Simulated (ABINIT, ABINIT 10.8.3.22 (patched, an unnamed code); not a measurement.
## Converging GW for GaN (F-43m) in ABINIT

Wanted: a converged G0W0 gap of GaN (F-43m), or an estimate of the limit.

Main program and level: ABINIT 10.8.3.22 (patched build); LDA and many-body steps on it, plane waves.

## Step 1: Starting point

Symmetry: F-43m, No. 216, cubic system. Conventional cell: a = 4.507 Å, b = 4.507 Å, c = 4.507 Å, α = 90.00°, β = 90.00°, γ = 90.00°. Ga has 4 N at 1.95 Å nearest. Nearest to N lie 4 Ga at 1.95 Å. Farther neighbours and most contacts between anions are not listed.

The cell and positions are those that the Materials Project relaxed with its own functionals (PBE, PBE+U or r2SCAN), kept fixed. This is not the form that GaN usually takes at ambient conditions.

## Step 2: Empty states on the mesh, 4×4×4 mesh, 83 bands

This step: ABINIT 10.8.3.22 (patched build); DFT, LDA, plane waves, norm-conserving pseudopotentials.

The sums over transitions need many empty states on a uniform mesh; this step solves for them.

The input, run.abi:

```
acell 3*1.0 Angstrom
rprim 
  0.000000000000 2.253500607500 2.253500607500
  2.253500607500 0.000000000000 2.253500607500
  2.253500607500 2.253500607500 0.000000000000
ntypat 2
znucl 31 7
natom 2
typat 1 2
xred 
  0.000000000000 0.000000000000 0.000000000000
  0.750000000000 0.750000000000 0.750000000000
pp_dirpath "pseudos"
pseudos "Ga.upf, N.upf"
ecut 36
ngkpt 4 4 4
nshiftk 1
shiftk 0 0 0
kptopt 1
chksymbreak 0
iscf -2
irdden 1
istwfk *1
nband 83
nbdbuf 6
tolwfr 1e-09
nstep 60
prtvol 0
indata_prefix "in"
outdata_prefix "out"
tmpdata_prefix "tmp"
```

On the command line:

```console
$ abinit run.abi > log
```

Numbers of over 12 decimals in the logs are rounded to 6 here.

The log of the run:

```text
.Version 10.8.3.22 of ABINIT. v10.8.2 released Aug 2026.

 Symmetries : space group F-4 3 m (#216); Bravais cF (face-center cubic)
[... echo of the input left out ...]
== DATASET  1 ==================================================================
-   mpi_nproc: 1, omp_nthreads: -1 (-1 if OMP is not activated)

--- !DatasetInfo
iteration_state: {dtset: 1, }
dimensions: {natom: 2, nkpt: 8, mband: 83, nsppol: 1, nspinor: 1, nspden: 1, mpw: 1639, }
cutoff_energies: {ecut:  36.0, pawecutdg:  -1.0, }
[...]
3.77969    3.77969    3.77969    4.04998    4.04998    4.18182    4.18182    4.18182
   4.19077    4.48912    4.48912    4.48912    4.61384    4.61384    4.61384    4.75585
   4.75595    4.76690    4.82029
 prteigrs : prtvol=0 or 1, do not print more k-points.

== END DATASET(S) ==============================================================
================================================================================

 -outvars: echo values of variables after computation  --------
            nband          83
             nkpt           8
          spgroup         216
 [... the other variables as echoed above ...]

 Calculation completed.
```

Wall time 26 s (1 MPI rank of Arm Neoverse V1, shared host); peak memory 0.07 GiB.

This step gave:

```
gap                                                           : 1.770 eV
k of the valence top                                          : 0, 0, 0
k of the conduction bottom                                    : 0, 0, 0
least direct gap                                              : 1.770 eV
k points computed                                             : 8
lowest point of the top converged band, above the valence top : 107.4101 eV
```

On this mesh the gap is 1.770 eV.

The density comes from a self-consistent run that is not shown.

## Step 3: Screening, 4×4×4 mesh, 17 bands, screening to 76.2 eV

The RPA dielectric matrix is built and inverted for each q.

This step: RPA screening on LDA, plane waves, norm-conserving pseudopotentials.

run.abi: that of step 2 with these lines changed.

```diff
@@ -20,10 +20,11 @@
 chksymbreak 0
-iscf -2
-irdden 1
 istwfk *1
-nband 83
-nbdbuf 6
-tolwfr 1e-09
-nstep 60
-prtvol 0
+occopt 1
+irdwfk 1
+optdriver 3
+nband 17
+ecuteps 2.8
+inclvkb 2
+awtr 1
+symchi 1
 indata_prefix "in"
```

On the command line:

```console
$ abinit run.abi > log
```

The log of the run:

```text
.Version 10.8.3.22 of ABINIT. v10.8.2 released Aug 2026.

 Symmetries : space group F-4 3 m (#216); Bravais cF (face-center cubic)
[... echo of the input left out ...]
== DATASET  1 ==================================================================
-   mpi_nproc: 1, omp_nthreads: -1 (-1 if OMP is not activated)

--- !DatasetInfo
iteration_state: {dtset: 1, }
dimensions: {natom: 2, nkpt: 8, mband: 17, nsppol: 1, nspinor: 1, nspden: 1, mpw: 1639, }
cutoff_energies: {ecut:  36.0, pawecutdg:  -1.0, }
electrons: {nelect:   1.80000000E+01, charge:   0.00000000E+00, occopt:   1.00000000E+00, tsmear:   1.00000000E-02, }

 SCREENING: Calculation of the susceptibility and dielectric matrices

 Based on a program developped by R.W. Godby, V. Olevano, G. Onida, and L. Reining.
 Incorporated in ABINIT by V. Olevano, G.-M. Rignanese, and M. Torrent.
.Using double precision arithmetic ; gwpc =  8

[... cell and pseudopotentials left out ...]
--------------------------------------------------------------------------------

 ==== K-mesh for the wavefunctions ====
 Number of points in the irreducible wedge :     8
[... list of points left out ...]
 Together with 24 symmetry operations and time-reversal symmetry
 yields    64 points in the full Brillouin Zone.

 ==== Q-mesh for the screening function ====
 Number of points in the irreducible wedge :     8
[... list of points left out ...]
 Together with 24 symmetry operations and time-reversal symmetry
 yields    64 points in the full Brillouin Zone.

 setmesh: FFT mesh size selected  =    24x   24x   24
          total number of points  =        13824

 vcoul_init : cutoff-mode = AUXILIARY_FUNCTION
 q-points for optical limit:   1
     1)      0.000010    0.000020    0.000030

- screening: taking advantage of time-reversal symmetry
- Maximum band index for partially occupied states nbvw = 9
- Remaining bands to be divided among processors   nbcw = 8
- Number of bands treated by each node ~8

 Number of electrons calculated from density =   18.0000; Expected =   18.0000
 average of density, n =  0.116539
 r_s =    1.2700
 omega_plasma =   32.9300 [eV]

 calculating chi0 at frequencies [eV] :
  1    0.000000E+00    0.000000E+00
  2    0.000000E+00    3.293002E+01

--------------------------------------------------------------------------------
  q-point number  1        q = ( 0.000000, 0.000000, 0.000000) [r.l.u.]
--------------------------------------------------------------------------------
[... chi0 elements left out ...]
 For q-point:  0.000010 0.000020 0.000030
  dielectric constant =   9.5576
  dielectric constant without local fields =   9.8365

  Average fulfillment of the sum rule on Im[epsilon] for q-point    1 :     12.56  [%]
[... wings left out ...]
  q-point number  2        q = ( 0.250000, 0.000000, 0.000000) [r.l.u.]
--------------------------------------------------------------------------------
[... chi0 elements left out ...]
  Average fulfillment of the sum rule on Im[epsilon] for q-point    2 :     33.43  [%]

 [... 6 further q-points ...]
```

Wall time 4.2 s (1 MPI rank); peak memory 0.11 GiB.

This step gave:

```yaml
eps_infinity_with_local_fields_on_this_mesh_along_the_program_s_q_direction: 9.558
the_same_without_local_fields: 9.836
plasma_frequency: 32.93 eV
plane_waves_in_the_screening_matrix: 27
```

Local fields lower ε∞ by 3 %. On a Γ-centred mesh this coarse the value itself is usually too large, while a short band sum pulls it down.

## Step 4: 17 bands, 76.2 eV

The self-energy is evaluated for the states that the input lists, and the levels follow from it, in one-shot runs by the linearised quasiparticle equation.

This step: G0W0 on LDA, plane waves, norm-conserving pseudopotentials.

run.abi: that of step 3 with these lines changed.

```diff
@@ -23,8 +23,15 @@
 irdwfk 1
-optdriver 3
+optdriver 4
 nband 17
+gwcalctyp 0
+ecutsigx 36
+symsigma 1
+nkptgw 1
+kptgw 
+  0.0000000000 0.0000000000 0.0000000000
+bdgw 
+  7 13
 ecuteps 2.8
-inclvkb 2
-awtr 1
-symchi 1
+irdscr 1
+ppmodel 1
 indata_prefix "in"
```

On the command line:

```console
$ abinit run.abi > log
```

The log of the run:

```text
.Version 10.8.3.22 of ABINIT. v10.8.2 released Aug 2026.

 Symmetries : space group F-4 3 m (#216); Bravais cF (face-center cubic)
[... echo of the input left out ...]
== DATASET  1 ==================================================================
-   mpi_nproc: 1, omp_nthreads: -1 (-1 if OMP is not activated)

--- !DatasetInfo
iteration_state: {dtset: 1, }
dimensions: {natom: 2, nkpt: 8, mband: 17, nsppol: 1, nspinor: 1, nspden: 1, mpw: 1639, }
cutoff_energies: {ecut:  36.0, pawecutdg:  -1.0, }
electrons: {nelect:   1.80000000E+01, charge:   0.00000000E+00, occopt:   1.00000000E+00, tsmear:   1.00000000E-02, }

 SIGMA: Calculation of the GW corrections

 Based on a program developped by R.W. Godby, V. Olevano, G. Onida, and L. Reining.
 Incorporated in ABINIT by V. Olevano, G.-M. Rignanese, and M. Torrent.
.Using double precision arithmetic ; gwpc =  8

[... cell and pseudopotentials left out ...]
--------------------------------------------------------------------------------

 ==== K-mesh for the wavefunctions ====
 Number of points in the irreducible wedge :     8
[... list of points left out ...]
 Together with 24 symmetry operations and time-reversal symmetry
 yields    64 points in the full Brillouin Zone.

 ==== Q-mesh for screening function ====
 Number of points in the irreducible wedge :     8
[... list of points left out ...]
 Together with 24 symmetry operations and time-reversal symmetry
 yields    64 points in the full Brillouin Zone.

 vcoul_init : cutoff-mode = AUXILIARY_FUNCTION
 q-points for optical limit:   1
     1)      0.000010    0.000020    0.000030
 setmesh: FFT mesh size selected  =    36x   36x   36
          total number of points  =        46656

 Number of electrons calculated from density =   18.0000; Expected =   18.0000
 average of density, n =  0.116539
 r_s =    1.2700
 omega_plasma =   32.9300 [eV]

 === KS Band Gaps ===
  >>>> For spin  1
   Minimum direct gap =   1.7696 [eV], located at k-point      :   0.0000  0.0000  0.0000
   Fundamental gap    =   1.7696 [eV], Top of valence bands at :   0.0000  0.0000  0.0000
                                       Bottom of conduction at :   0.0000  0.0000  0.0000
 SIGMA fundamental parameters:
 PLASMON POLE MODEL  1
 number of plane-waves for SigmaX                 1639
 number of plane-waves for SigmaC and W             27
 number of plane-waves for wavefunctions          1639
 number of bands                                    17
 number of independent spin polarizations            1
 number of spinorial components                      1
 number of k-points in IBZ                           8
 number of q-points in IBZ                           8
 number of symmetry operations                      24
 number of k-points in BZ                           64
 number of q-points in BZ                           64
 number of frequencies for dSigma/dE                 9
 frequency step for dSigma/dE [eV]                0.25
 number of omega for Sigma on real axis              0
 max omega for Sigma on real axis  [eV]           0.00
 zcut for avoiding poles [eV]                     0.10

 EPSILON^-1 parameters (SCR file):
 dimension of the eps^-1 matrix on file             27
 dimension of the eps^-1 matrix used                27
 number of plane-waves for wavefunctions          1639
 number of bands                                    17
 number of q-points in IBZ                           8
 number of frequencies                               2
 number of real frequencies                          1
 number of imag frequencies                          1

 matrix elements of self-energy operator (all in [eV])

 Perturbative Calculation

--- !SelfEnergy_ee
iteration_state: {dtset: 1, }
kpoint     : [   0.000,    0.000,    0.000, ]
spin       : 1
KS_gap     :    1.770
QP_gap     :    2.145
Delta_QP_KS:    0.375
data: !SigmaeeData |
     Band     E0 <VxcDFT>   SigX SigC(E0)      Z dSigC/dE  Sig(E)    E-E0       E
        7   4.956 -18.201 -21.323   4.077   0.794  -0.260 -17.443   0.758   5.714
        8   4.956 -18.201 -21.323   4.077   0.794  -0.260 -17.443   0.758   5.714
        9   4.956 -18.201 -21.323   4.077   0.794  -0.260 -17.443   0.758   5.714
       10   6.725 -14.263  -9.748  -3.132   0.820  -0.220 -13.129   1.133   7.859
       11  15.112 -12.737  -7.225  -3.533   0.833  -0.201 -11.089   1.648  16.760
       12  15.112 -12.737  -7.225  -3.533   0.833  -0.201 -11.089   1.648  16.760
       13  15.112 -12.737  -7.225  -3.533   0.833  -0.201 -11.089   1.648  16.760

== END DATASET(S) ==============================================================
================================================================================

 -outvars: echo values of variables after computation  --------
           etotal      0.0000000000E+00
            nband          17
             nkpt           8
          spgroup         216
 [... the other variables as echoed above ...]

 Calculation completed.
```

It took 2.4 s on 1 MPI rank; peak memory 0.13 GiB.

This step gave:

* G0W0 gap on the points computed: 2.145 eV
* starting gap on the mesh: 1.770 eV
* k of the valence top: 0, 0, 0
* k of the conduction bottom: 0, 0, 0
* Z at the valence top: 0.794
* Z at the conduction bottom: 0.82
* least direct G0W0 gap on the computed points: 2.145 eV

The gap on the mesh goes from 1.77 eV to 2.14 eV, a correction of +0.38 eV.

## Step 5: Screening, 4×4×4 mesh, 36 bands, screening to 141.5 eV

This step: RPA screening on LDA, plane waves, norm-conserving pseudopotentials.

run.abi: that of step 4 with these lines changed.

```diff
@@ -23,15 +23,8 @@
 irdwfk 1
-optdriver 4
-nband 17
-gwcalctyp 0
-ecutsigx 36
-symsigma 1
-nkptgw 1
-kptgw 
-  0.0000000000 0.0000000000 0.0000000000
-bdgw 
-  7 13
-ecuteps 2.8
-irdscr 1
-ppmodel 1
+optdriver 3
+nband 36
+ecuteps 5.2
+inclvkb 2
+awtr 1
+symchi 1
 indata_prefix "in"
```

On the command line:

```console
$ abinit run.abi > log
```

The log of the run:

```text
.Version 10.8.3.22 of ABINIT. v10.8.2 released Aug 2026.

 Symmetries : space group F-4 3 m (#216); Bravais cF (face-center cubic)
[... echo of the input left out ...]
== DATASET  1 ==================================================================
-   mpi_nproc: 1, omp_nthreads: -1 (-1 if OMP is not activated)

--- !DatasetInfo
iteration_state: {dtset: 1, }
dimensions: {natom: 2, nkpt: 8, mband: 36, nsppol: 1, nspinor: 1, nspden: 1, mpw: 1639, }
cutoff_energies: {ecut:  36.0, pawecutdg:  -1.0, }
electrons: {nelect:   1.80000000E+01, charge:   0.00000000E+00, occopt:   1.00000000E+00, tsmear:   1.00000000E-02, }

 SCREENING: Calculation of the susceptibility and dielectric matrices

 Based on a program developped by R.W. Godby, V. Olevano, G. Onida, and L. Reining.
 Incorporated in ABINIT by V. Olevano, G.-M. Rignanese, and M. Torrent.
.Using double precision arithmetic ; gwpc =  8

[... cell and pseudopotentials left out ...]
--------------------------------------------------------------------------------

 ==== K-mesh for the wavefunctions ====
 Number of points in the irreducible wedge :     8
[... list of points left out ...]
 Together with 24 symmetry operations and time-reversal symmetry
 yields    64 points in the full Brillouin Zone.

 ==== Q-mesh for the screening function ====
 Number of points in the irreducible wedge :     8
[... list of points left out ...]
 Together with 24 symmetry operations and time-reversal symmetry
 yields    64 points in the full Brillouin Zone.

 setmesh: FFT mesh size selected  =    24x   24x   24
          total number of points  =        13824

 vcoul_init : cutoff-mode = AUXILIARY_FUNCTION
 q-points for optical limit:   1
     1)      0.000010    0.000020    0.000030

- screening: taking advantage of time-reversal symmetry
- Maximum band index for partially occupied states nbvw = 9
- Remaining bands to be divided among processors   nbcw = 27
- Number of bands treated by each node ~27

 Number of electrons calculated from density =   18.0000; Expected =   18.0000
 average of density, n =  0.116539
 r_s =    1.2700
 omega_plasma =   32.9300 [eV]

 calculating chi0 at frequencies [eV] :
  1    0.000000E+00    0.000000E+00
  2    0.000000E+00    3.293002E+01

--------------------------------------------------------------------------------
  q-point number  1        q = ( 0.000000, 0.000000, 0.000000) [r.l.u.]
--------------------------------------------------------------------------------
[... chi0 elements left out ...]
 For q-point:  0.000010 0.000020 0.000030
  dielectric constant =   9.3277
  dielectric constant without local fields =   9.9624

  Average fulfillment of the sum rule on Im[epsilon] for q-point    1 :     37.25  [%]
[... wings left out ...]
  q-point number  2        q = ( 0.250000, 0.000000, 0.000000) [r.l.u.]
--------------------------------------------------------------------------------
[... chi0 elements left out ...]
  Average fulfillment of the sum rule on Im[epsilon] for q-point    2 :     56.22  [%]

 [... 6 further q-points ...]
```

Elapsed: 11 s, on 1 MPI rank; peak memory 0.13 GiB.

Numbers from this step:

- ε∞ with local fields, on this mesh, along the program's q direction: 9.328
- the same without local fields: 9.962
- plasma frequency: 32.93 eV
- plane waves in the screening matrix: 89

(Part 1 of 2 ends here.)

[Paths, hosts, dates, memory and timing lines, banners, echoed tables and standing remarks are left out of the program output.]

[Logs are printed without paths, hosts, clocks, repeated set-up lines and the standing remarks that a program may print on its own settings, such as how far it seeks lower states.]

[Runs of the session that timed out or met a known fault of the program may be left out.]

[Hosts, paths, dates, database ids (printed as entryN), source tags and the programs' standing remarks are cut or masked in the printed files.]

[G0W0 gaps are taken among the corrected bands and points alone; a level outside them can change the order at an edge.]

[Where the unnamed code stands beside ABINIT at settings called matched, ABINIT's density can come from a denser mesh and the files from another edition; pairs whose starting gaps differed by over 0.03 eV were left out, so agreement reads better than it is.]
